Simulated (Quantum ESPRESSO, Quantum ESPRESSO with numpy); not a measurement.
# Strain and the band edges of ScHO2, part 2 of 2

What does a small strain do to the gap and valleys of ScHO2? The cell was relaxed beforehand at this level; its volume lies 3.6 % under that of the starting entry.

Quantum ESPRESSO 7.5; DFT PBEsol, scalar-relativistic, plane waves, PseudoDojo norm-conserving pseudopotentials.

So far. Step 2 (Ground state): At this level the gap is 4.10 eV on the k-mesh of the self-consistent run, which can miss the band edges. Step 3 (Effective masses): The refined gap is 4.064 eV, 31 meV under the value on the ground-state mesh, which misses an extremum.

### Step 9. Strained cell: along x, +1 %

The input, bands.in:

```
 &control
  verbosity = 'high'
    calculation='bands',
    prefix='x',
    outdir='./tmp',
    pseudo_dir='./pseudo',
 /
 &system
  nbnd = 19
    ibrav=0,
    nat=4,
    ntyp=3,
    ecutwfc=84.0,
    occupations='fixed',
 /
 &electrons
  diago_full_acc = .true.
  diago_thr_init = 1.0d-9
    conv_thr=1.0d-10,
    mixing_beta=0.7,
    electron_maxstep=100,
 /
 ATOMIC_SPECIES
 Sc     44.9559  Sc.upf
 H       1.0080  H.upf
 O      15.9990  O.upf
CELL_PARAMETERS angstrom
     1.612859086    0.921964978    4.475086184
    -1.612859086    0.921964978    4.475086184
     0.000000000   -1.843929955    4.475086184
ATOMIC_POSITIONS crystal
 Sc     0.000000000   0.000000000   0.000000000
 H      0.500000000   0.500000000   0.500000000
 O      0.589753919   0.589753919   0.591149871
 O      0.410246081   0.410246081   0.408850129
K_POINTS crystal
 9
   0.000000000  0.500000000  0.500000000 1
   0.500000000  0.000000000  0.500000000 1
   0.500000000  0.500000000  0.000000000 1
   0.002382445 -0.127970960  0.125636139 1
   0.002382445  0.125636139 -0.127970960 1
  -0.127970960  0.002382445  0.125636139 1
   0.125636139  0.002382445 -0.127970960 1
  -0.127970960  0.125636139  0.002382445 1
   0.125636139 -0.127970960  0.002382445 1
```

Launch:

```console
OMP_NUM_THREADS=1 mpirun -n 4 pw.x -nk 4 -in bands.in > bands.out
```

The log of the run:

```text
[banner, memory and clock lines left out]
Program PWSCF v.7.5

     Atomic positions and unit cell read from directory:
     ./tmp/x.save/

     Message from routine setup:
     using ibrav=0 with symmetry is DISCOURAGED, use correct ibrav instead

     G-vector sticks info

     bravais-lattice index     =            0
     lattice parameter (alat)  =       9.1564  a.u.
     unit-cell volume          =     269.4388 (a.u.)^3
     number of atoms/cell      =            4
     number of atomic types    =            3
     number of electrons       =        24.00
[...]
14.2491  16.2617  18.1458

          k = 0.0000 0.8759 0.3609 (  3484 PWs)   bands (ev):

[...]
14.2448  16.3425  18.1378

          k = 0.1958-0.3301 0.0000 (  3500 PWs)   bands (ev):

[...]
13.8654  14.4649  19.0454

     [... levels at further points cut ...]
          k = 0.3809-0.0062 0.0000 (  3492 PWs)   bands (ev):

   -40.8825 -19.7343 -19.6833 -19.4859 -11.1141  -9.3338  -0.0137   3.6527
     3.8724   4.3785   5.0125   6.1041  10.8473  11.0571  11.6680  13.3098
    13.8151  14.4511  19.0097

     XML data file, pseudopotentials, collected wavefunctions
```

The job ended after 4.6 s (4 MPI ranks of Arm Neoverse V1, shared host; peak memory 0.17 GiB).

From the highest filled level of the list; bands 1 to 12 are filled. Levels at the listed points:

```csv
k1,k2,k3,band 10 (eV),band 11 (eV),band 12 (eV),band 13 (eV),band 14 (eV),band 15 (eV)
0,0.5,0.5,-1.724,-1.319,-0.7529,4.043,5.744,6.085
0.5,0,0.5,-1.724,-1.319,-0.7529,4.043,5.744,6.085
0.5,0.5,0,-1.761,-1.364,-0.725,4.054,5.757,6.098
0.0024,-0.128,0.1256,-1.745,-1.116,-3.00e-4,4.736,4.947,5.567
0.0024,0.1256,-0.128,-1.744,-1.119,0,4.737,4.946,5.567
-0.128,0.0024,0.1256,-1.745,-1.116,-3.00e-4,4.736,4.947,5.567
0.1256,0.0024,-0.128,-1.744,-1.119,0,4.737,4.946,5.567
-0.128,0.1256,0.0024,-1.729,-1.095,-0.0031,4.74,4.95,5.561
0.1256,-0.128,0.0024,-1.729,-1.095,-0.0031,4.74,4.95,5.561
```

### Step 10. Ground state of the strained cell: along x, -1 %

The same strain reversed: the difference of the two runs gives the linear term.

The cell differs from the one that the last finished run ended in (a 4.845 → 4.835 Å, b 4.845 → 4.835 Å, γ 38.9 → 38.2°).

The input, relax.in:

```
 &control
    calculation='relax',
    prefix='x',
    outdir='./tmp',
    pseudo_dir='./pseudo',
    tprnfor=.true.,
    tstress=.true.,
    forc_conv_thr=1.5d-04,
    etot_conv_thr=1.0d-06,
    nstep=40,
 /
 &system
    ibrav=0,
    nat=4,
    ntyp=3,
    ecutwfc=84.0,
    occupations='fixed',
    nbnd=14,
 /
 &electrons
    conv_thr=1.0d-10,
    mixing_beta=0.7,
    electron_maxstep=100,
 /
 &ions
 /
ATOMIC_SPECIES
 Sc     44.9559  Sc.upf
 H       1.0080  H.upf
 O      15.9990  O.upf
CELL_PARAMETERS angstrom
     1.580921282    0.921964978    4.475086184
    -1.580921282    0.921964978    4.475086184
     0.000000000   -1.843929955    4.475086184
ATOMIC_POSITIONS crystal
 Sc     0.000000000   0.000000000   0.000000000
 H      0.500000000   0.500000000   0.500000000
 O      0.590020012   0.590020012   0.590020012
 O      0.409979988   0.409979988   0.409979988
K_POINTS automatic
 6 6 6 0 0 0
```

Launch:

```console
OMP_NUM_THREADS=1 mpirun -n 4 pw.x -nk 4 -in relax.in > relax.out
```

The log of the run:

```text
[banner, memory and clock lines left out]
Program PWSCF v.7.5

     Message from routine setup:
     using ibrav=0 with symmetry is DISCOURAGED, use correct ibrav instead

     G-vector sticks info

     bravais-lattice index     =            0
     lattice parameter (alat)  =       9.1365  a.u.
     unit-cell volume          =     264.1034 (a.u.)^3
     number of atoms/cell      =            4
     number of atomic types    =            3
     number of electrons       =        24.00
[...]
bfgs converged in   6 scf cycles and   5 bfgs steps
     (criteria: energy <  1.0E-06 Ry, force <  1.5E-04 Ry/Bohr)

     End of BFGS Geometry Optimization

     Final energy             =    -164.1981695279 Ry

     File ./tmp/x.bfgs deleted, as requested
Begin final coordinates

ATOMIC_POSITIONS (crystal)
[...]
O                0.5903834891        0.5903834891        0.5886866917
O                0.4096165109        0.4096165109        0.4113133083
End final coordinates

     XML data file, charge density, pseudopotentials, collected wavefunctions
[key lines of the parts left out:]
!    total energy              =    -164.19816953 Ry
convergence has been achieved in   7 iterations
```

The job ended after 3.1 min (4 MPI ranks; peak memory 0.17 GiB).

Hardly anything moved in the relaxation; the energy changed by under 0.2 meV an atom.

### Step 11. Strained cell: along x, -1 %

Edit bands.in of step 9 so:

```diff
@@ -27,4 +27,4 @@
 CELL_PARAMETERS angstrom
-     1.612859086    0.921964978    4.475086184
-    -1.612859086    0.921964978    4.475086184
+     1.580921282    0.921964978    4.475086184
+    -1.580921282    0.921964978    4.475086184
      0.000000000   -1.843929955    4.475086184
@@ -33,4 +33,4 @@
  H      0.500000000   0.500000000   0.500000000
- O      0.589753919   0.589753919   0.591149871
- O      0.410246081   0.410246081   0.408850129
+ O      0.590383489   0.590383489   0.588686692
+ O      0.409616511   0.409616511   0.411313308
 K_POINTS crystal
```

Launch:

```console
OMP_NUM_THREADS=1 mpirun -n 4 pw.x -nk 4 -in bands.in > bands.out
```

The log of the run:

```text
[banner, memory and clock lines left out]
Program PWSCF v.7.5

     Atomic positions and unit cell read from directory:
     ./tmp/x.save/

     Message from routine setup:
     using ibrav=0 with symmetry is DISCOURAGED, use correct ibrav instead

     G-vector sticks info

     bravais-lattice index     =            0
     lattice parameter (alat)  =       9.1365  a.u.
     unit-cell volume          =     264.1034 (a.u.)^3
     number of atoms/cell      =            4
     number of atomic types    =            3
     number of electrons       =        24.00
[...]
14.6399  16.6831  18.5428

          k = 0.0000 0.8740 0.3601 (  3448 PWs)   bands (ev):

[...]
14.6354  16.6007  18.5546

          k = 0.1993-0.3294 0.0000 (  3438 PWs)   bands (ev):

[...]
14.2003  14.8321  19.4166

     [... levels at further points cut ...]
          k = 0.3878-0.0062 0.0000 (  3427 PWs)   bands (ev):

   -40.5617 -19.4271 -19.4016 -19.1655 -10.9387  -9.1507   0.1333   3.8263
     4.0589   4.5626   5.1848   6.3070  11.1304  11.3384  12.0079  13.6298
    14.2511  14.8451  19.4544

     XML data file, pseudopotentials, collected wavefunctions
```

Elapsed: 4.6 s, on 4 MPI ranks; peak memory 0.17 GiB.

From the highest filled level of the list; bands 1 to 12 are filled. Levels at the listed points:

```csv
k1,k2,k3,band 10 (eV),band 11 (eV),band 12 (eV),band 13 (eV),band 14 (eV),band 15 (eV)
0,0.5,0.5,-1.777,-1.317,-0.7434,4.079,5.922,6.261
0.5,0,0.5,-1.777,-1.317,-0.7434,4.079,5.922,6.261
0.5,0.5,0,-1.734,-1.271,-0.7742,4.066,5.919,6.236
0.0024,-0.128,0.1256,-1.727,-1.1,-0.0034,4.827,5.032,5.699
0.0024,0.1256,-0.128,-1.728,-1.097,-0.0038,4.824,5.034,5.699
-0.128,0.0024,0.1256,-1.727,-1.1,-0.0034,4.827,5.032,5.699
0.1256,0.0024,-0.128,-1.728,-1.097,-0.0038,4.824,5.034,5.699
-0.128,0.1256,0.0024,-1.744,-1.122,0,4.823,5.031,5.701
0.1256,-0.128,0.0024,-1.744,-1.122,0,4.823,5.031,5.701
```

### Step 12. Ground state of the strained cell: along z, +1 %

A stretch along z gives the potentials and stresses for that axis.

The cell differs from the one that the last finished run ended in (a 4.835 → 4.881 Å, b 4.835 → 4.881 Å, c 4.840 → 4.881 Å, α 38.5 → 38.2°, β 38.5 → 38.2°).

Edit relax.in of step 10 so:

```diff
@@ -31,5 +31,5 @@
 CELL_PARAMETERS angstrom
-     1.580921282    0.921964978    4.475086184
-    -1.580921282    0.921964978    4.475086184
-     0.000000000   -1.843929955    4.475086184
+     1.596890184    0.921964978    4.519837046
+    -1.596890184    0.921964978    4.519837046
+     0.000000000   -1.843929955    4.519837046
 ATOMIC_POSITIONS crystal
```

Launch:

```console
OMP_NUM_THREADS=1 mpirun -n 4 pw.x -nk 4 -in relax.in > relax.out
```

The log of the run:

```text
[banner, memory and clock lines left out]
Program PWSCF v.7.5

     Message from routine setup:
     using ibrav=0 with symmetry is DISCOURAGED, use correct ibrav instead

     G-vector sticks info

     bravais-lattice index     =            0
     lattice parameter (alat)  =       9.2247  a.u.
     unit-cell volume          =     269.4388 (a.u.)^3
     number of atoms/cell      =            4
     number of atomic types    =            3
     number of electrons       =        24.00
[...]
bfgs converged in   4 scf cycles and   3 bfgs steps
     (criteria: energy <  1.0E-06 Ry, force <  1.5E-04 Ry/Bohr)

     End of BFGS Geometry Optimization

     Final energy             =    -164.1980772548 Ry

     File ./tmp/x.bfgs deleted, as requested
Begin final coordinates

ATOMIC_POSITIONS (crystal)
[...]
O                0.5897784869        0.5897784869        0.5897784869
O                0.4102215131        0.4102215131        0.4102215131
End final coordinates

     XML data file, charge density, pseudopotentials, collected wavefunctions
[key lines of the parts left out:]
!    total energy              =    -164.19807725 Ry
convergence has been achieved in   4 iterations
```

The job ended after 57 s (4 MPI ranks; peak memory 0.17 GiB).

### Step 13. Strained cell: along z, +1 %

Edit bands.in of step 11 so:

```diff
@@ -27,5 +27,5 @@
 CELL_PARAMETERS angstrom
-     1.580921282    0.921964978    4.475086184
-    -1.580921282    0.921964978    4.475086184
-     0.000000000   -1.843929955    4.475086184
+     1.596890184    0.921964978    4.519837046
+    -1.596890184    0.921964978    4.519837046
+     0.000000000   -1.843929955    4.519837046
 ATOMIC_POSITIONS crystal
@@ -33,4 +33,4 @@
  H      0.500000000   0.500000000   0.500000000
- O      0.590383489   0.590383489   0.588686692
- O      0.409616511   0.409616511   0.411313308
+ O      0.589778487   0.589778487   0.589778487
+ O      0.410221513   0.410221513   0.410221513
 K_POINTS crystal
```

Launch:

```console
OMP_NUM_THREADS=1 mpirun -n 4 pw.x -nk 4 -in bands.in > bands.out
```

The log of the run:

```text
[banner, memory and clock lines left out]
Program PWSCF v.7.5

     Atomic positions and unit cell read from directory:
     ./tmp/x.save/

     Message from routine setup:
     using ibrav=0 with symmetry is DISCOURAGED, use correct ibrav instead

     G-vector sticks info

     bravais-lattice index     =            0
     lattice parameter (alat)  =       9.2247  a.u.
     unit-cell volume          =     269.4388 (a.u.)^3
     number of atoms/cell      =            4
     number of atomic types    =            3
     number of electrons       =        24.00
[...]
14.2337  16.3682  18.1454

          k = 0.0000 0.8824 0.3600 (  3508 PWs)   bands (ev):

[...]
14.2337  16.3682  18.1454

          k = 0.1992-0.3326 0.0000 (  3510 PWs)   bands (ev):

[...]
13.8156  14.4290  19.0179

     [... levels at further points cut ...]
          k = 0.3876-0.0063 0.0000 (  3510 PWs)   bands (ev):

   -40.8922 -19.7394 -19.7041 -19.4934 -11.0894  -9.3745  -0.0021   3.6424
     3.8781   4.3759   4.9961   6.0475  10.8329  11.0254  11.6806  13.2541
    13.8156  14.4290  19.0179

     XML data file, pseudopotentials, collected wavefunctions
```

Elapsed: 4.8 s, on 4 MPI ranks; peak memory 0.17 GiB; 19 s of CPU time.

From the highest filled level of the list; bands 1 to 12 are filled. Levels at the listed points:

```csv
k1,k2,k3,band 10 (eV),band 11 (eV),band 12 (eV),band 13 (eV),band 14 (eV),band 15 (eV)
0,0.5,0.5,-1.699,-1.248,-0.7408,4.039,5.86,6.169
0.5,0,0.5,-1.699,-1.248,-0.7408,4.039,5.86,6.169
0.5,0.5,0,-1.699,-1.248,-0.7408,4.039,5.86,6.169
0.0024,-0.128,0.1256,-1.672,-1.051,0,4.785,4.978,5.633
0.0024,0.1256,-0.128,-1.672,-1.051,0,4.785,4.978,5.633
-0.128,0.0024,0.1256,-1.672,-1.051,0,4.785,4.978,5.633
0.1256,0.0024,-0.128,-1.672,-1.051,0,4.785,4.978,5.633
-0.128,0.1256,0.0024,-1.672,-1.051,0,4.785,4.978,5.633
0.1256,-0.128,0.0024,-1.672,-1.051,0,4.785,4.978,5.633
```

### Step 14. Ground state of the strained cell: along z, -1 %

The same strain reversed: the difference of the two runs gives the linear term.

The cell differs from the one that the last finished run ended in (a 4.881 → 4.799 Å, b 4.881 → 4.799 Å, c 4.881 → 4.799 Å, α 38.2 → 38.9°, β 38.2 → 38.9°, γ 38.2 → 38.9°).

Edit relax.in of step 12 so:

```diff
@@ -31,5 +31,5 @@
 CELL_PARAMETERS angstrom
-     1.596890184    0.921964978    4.519837046
-    -1.596890184    0.921964978    4.519837046
-     0.000000000   -1.843929955    4.519837046
+     1.596890184    0.921964978    4.430335322
+    -1.596890184    0.921964978    4.430335322
+     0.000000000   -1.843929955    4.430335322
 ATOMIC_POSITIONS crystal
```

Launch:

```console
OMP_NUM_THREADS=1 mpirun -n 4 pw.x -nk 4 -in relax.in > relax.out
```

The log of the run:

```text
[banner, memory and clock lines left out]
Program PWSCF v.7.5

     Message from routine setup:
     using ibrav=0 with symmetry is DISCOURAGED, use correct ibrav instead

     G-vector sticks info

     bravais-lattice index     =            0
     lattice parameter (alat)  =       9.0683  a.u.
     unit-cell volume          =     264.1034 (a.u.)^3
     number of atoms/cell      =            4
     number of atomic types    =            3
     number of electrons       =        24.00
[...]
bfgs converged in   4 scf cycles and   3 bfgs steps
     (criteria: energy <  1.0E-06 Ry, force <  1.5E-04 Ry/Bohr)

     End of BFGS Geometry Optimization

     Final energy             =    -164.1980661628 Ry

     File ./tmp/x.bfgs deleted, as requested
Begin final coordinates

ATOMIC_POSITIONS (crystal)
[...]
O                0.5902865005        0.5902865005        0.5902865005
O                0.4097134995        0.4097134995        0.4097134995
End final coordinates

     XML data file, charge density, pseudopotentials, collected wavefunctions
[key lines of the parts left out:]
!    total energy              =    -164.19806616 Ry
convergence has been achieved in   3 iterations
```

Run time: 55 s. Hardware: 4 MPI ranks; peak memory 0.17 GiB; 3.7 min of CPU time.

### Step 15. Strained cell: along z, -1 %

Edit bands.in of step 13 so:

```diff
@@ -27,5 +27,5 @@
 CELL_PARAMETERS angstrom
-     1.596890184    0.921964978    4.519837046
-    -1.596890184    0.921964978    4.519837046
-     0.000000000   -1.843929955    4.519837046
+     1.596890184    0.921964978    4.430335322
+    -1.596890184    0.921964978    4.430335322
+     0.000000000   -1.843929955    4.430335322
 ATOMIC_POSITIONS crystal
@@ -33,4 +33,4 @@
  H      0.500000000   0.500000000   0.500000000
- O      0.589778487   0.589778487   0.589778487
- O      0.410221513   0.410221513   0.410221513
+ O      0.590286500   0.590286500   0.590286500
+ O      0.409713500   0.409713500   0.409713500
 K_POINTS crystal
```

Launch:

```console
OMP_NUM_THREADS=1 mpirun -n 4 pw.x -nk 4 -in bands.in > bands.out
```

The log of the run:

```text
[banner, memory and clock lines left out]
Program PWSCF v.7.5

     Atomic positions and unit cell read from directory:
     ./tmp/x.save/

     Message from routine setup:
     using ibrav=0 with symmetry is DISCOURAGED, use correct ibrav instead

     G-vector sticks info

     bravais-lattice index     =            0
     lattice parameter (alat)  =       9.0683  a.u.
     unit-cell volume          =     264.1034 (a.u.)^3
     number of atoms/cell      =            4
     number of atomic types    =            3
     number of electrons       =        24.00
[...]
14.6515  16.5726  18.5396

          k = 0.0000 0.8675 0.3611 (  3444 PWs)   bands (ev):

[...]
14.6515  16.5726  18.5396

          k = 0.1959-0.3269 0.0000 (  3427 PWs)   bands (ev):

[...]
14.2538  14.8682  19.4467

     [... levels at further points cut ...]
          k = 0.3811-0.0062 0.0000 (  3427 PWs)   bands (ev):

   -40.5510 -19.4207 -19.3797 -19.1573 -10.9637  -9.1098   0.1223   3.8364
     4.0526   4.5654   5.2013   6.3631  11.1421  11.3716  11.9980  13.6846
    14.2538  14.8682  19.4467

     XML data file, pseudopotentials, collected wavefunctions
```

The job ended after 4.7 s (4 MPI ranks; peak memory 0.17 GiB).

From the highest filled level of the list; bands 1 to 12 are filled. Levels at the listed points:

```csv
k1,k2,k3,band 10 (eV),band 11 (eV),band 12 (eV),band 13 (eV),band 14 (eV),band 15 (eV)
0,0.5,0.5,-1.796,-1.385,-0.7525,4.088,5.818,6.168
0.5,0,0.5,-1.796,-1.385,-0.7525,4.088,5.818,6.168
0.5,0.5,0,-1.796,-1.385,-0.7525,4.088,5.818,6.168
0.0024,-0.128,0.1256,-1.798,-1.162,0,4.779,5.008,5.635
0.0024,0.1256,-0.128,-1.798,-1.162,0,4.779,5.008,5.635
-0.128,0.0024,0.1256,-1.798,-1.162,0,4.779,5.008,5.635
0.1256,0.0024,-0.128,-1.798,-1.162,0,4.779,5.008,5.635
-0.128,0.1256,0.0024,-1.798,-1.162,0,4.779,5.008,5.635
0.1256,-0.128,0.0024,-1.798,-1.162,0,4.779,5.008,5.635
```

### Step 16. Deformation potentials

Levels of different cells share no zero. Differences between bands need none; single edges are taken against the potential at the nuclei and a deep semicore band.

This step: DFT PBEsol, scalar-relativistic, plane waves, PseudoDojo norm-conserving pseudopotentials (Quantum ESPRESSO with numpy post-processing).

This step gave:

* modulus for uniform scaling (Voigt): 167.9 GPa
* conduction volume potential: 2.779 eV, from the deepest semicore band
* valence volume potential: 4.586 eV, from the deepest semicore band
* longitudinal constants: 278.5, 278.5, 394.6 GPa, along x, y and z of the run's Cartesian frame, ions relaxed
* effective acoustic potentials: 3.47, 4.48 eV, electrons and holes, as the scattering model takes them: the volume part, with a shear part where a uniaxial potential or b and d were obtained; below cubic symmetry the r.m.s. over the strain directions that were run, each counted once
* bulk modulus: 163.6 GPa
* volume deformation potential of the gap: -1.808 eV, dE_gap/dlnV
* pressure coefficient of the gap: 10.4 meV/GPa

Central differences at +-0.01; hydro per unit volume strain; mean over a degenerate set; potential at the nuclei: smooth potential under a Gaussian of 0.2 Å, mean over atoms; neither reference gives absolute potentials. Deformation, by row:

```csv
strain,band,point,kx (Å⁻¹),ky (Å⁻¹),kz (Å⁻¹),"dE/d(strain), from the electrostatic potential at the nuclei (eV)",the same from the deepest semicore band (eV),lowest branch less the mean (eV),highest branch less the mean (eV)
hydro,conduction,F,-0.984,-0.568,0.468,-0.944,2.779,-,-
hydro,valence,"(0,0.13,-0.13)",0.256,-0.428,0,0.863,4.586,-,-
xx,conduction,F,-0.984,-0.568,0.468,0.231,4.333,-,-
xx,conduction,F,0,1.136,0.468,1.453,5.555,-,-
xx,valence,"(0,0.13,-0.13)",0.256,-0.428,0,2.182,6.284,-,-
xx,valence,"(0,0.13,-0.13)",-0.242,0.436,0,2.219,6.321,-,-
xx,valence,"(0,0.13,-0.13)",-0.499,-0.008,0,1.877,5.979,-,-
zz,conduction,F,-0.984,-0.568,0.468,-4.055,-1.124,-,-
zz,valence,"(0,0.13,-0.13)",0.256,-0.428,0,-1.613,1.318,-,-
```

One per cent more volume, by uniform scaling, moves the gap of 4.06 eV by -18 meV.

### Step 17. Outcome

- modulus for uniform scaling (Voigt): 167.9 GPa
- conduction volume potential: 2.779 eV, from the deepest semicore band
- valence volume potential: 4.586 eV, from the deepest semicore band
- longitudinal constants: 278.5, 278.5, 394.6 GPa, along x, y and z of the run's Cartesian frame, ions relaxed
- effective acoustic potentials: 3.47, 4.48 eV, electrons and holes, as the scattering model takes them: the volume part, with a shear part where a uniaxial potential or b and d were obtained; below cubic symmetry the r.m.s. over the strain directions that were run, each counted once
- bulk modulus: 163.6 GPa
- volume deformation potential of the gap: -1.808 eV, dE_gap/dlnV
- pressure coefficient of the gap: 10.4 meV/GPa

What this shows: The gap changes by -1.81 eV per unit of uniform volume strain, and by 10 meV per GPa of hydrostatic pressure. Uniform shrinking of the cell opens the gap. Differences between bands need no reference. Shifts of a single edge depend on the reference, and neither one used here is absolute. Below cubic symmetry pressure strains the axes unequally, so the pressure coefficient is built from the potentials along the axes and differs from −a/B.

[Launcher and loader lines and one remark on files are left out of these logs.]

[Logs are printed without paths, hosts, clocks, repeated set-up lines and the standing remarks that a program may print on its own settings, such as how far it seeks lower states.]

[Hosts, paths, dates, database ids (printed as entryN), source tags and the programs' standing remarks are cut or masked in the printed files.]
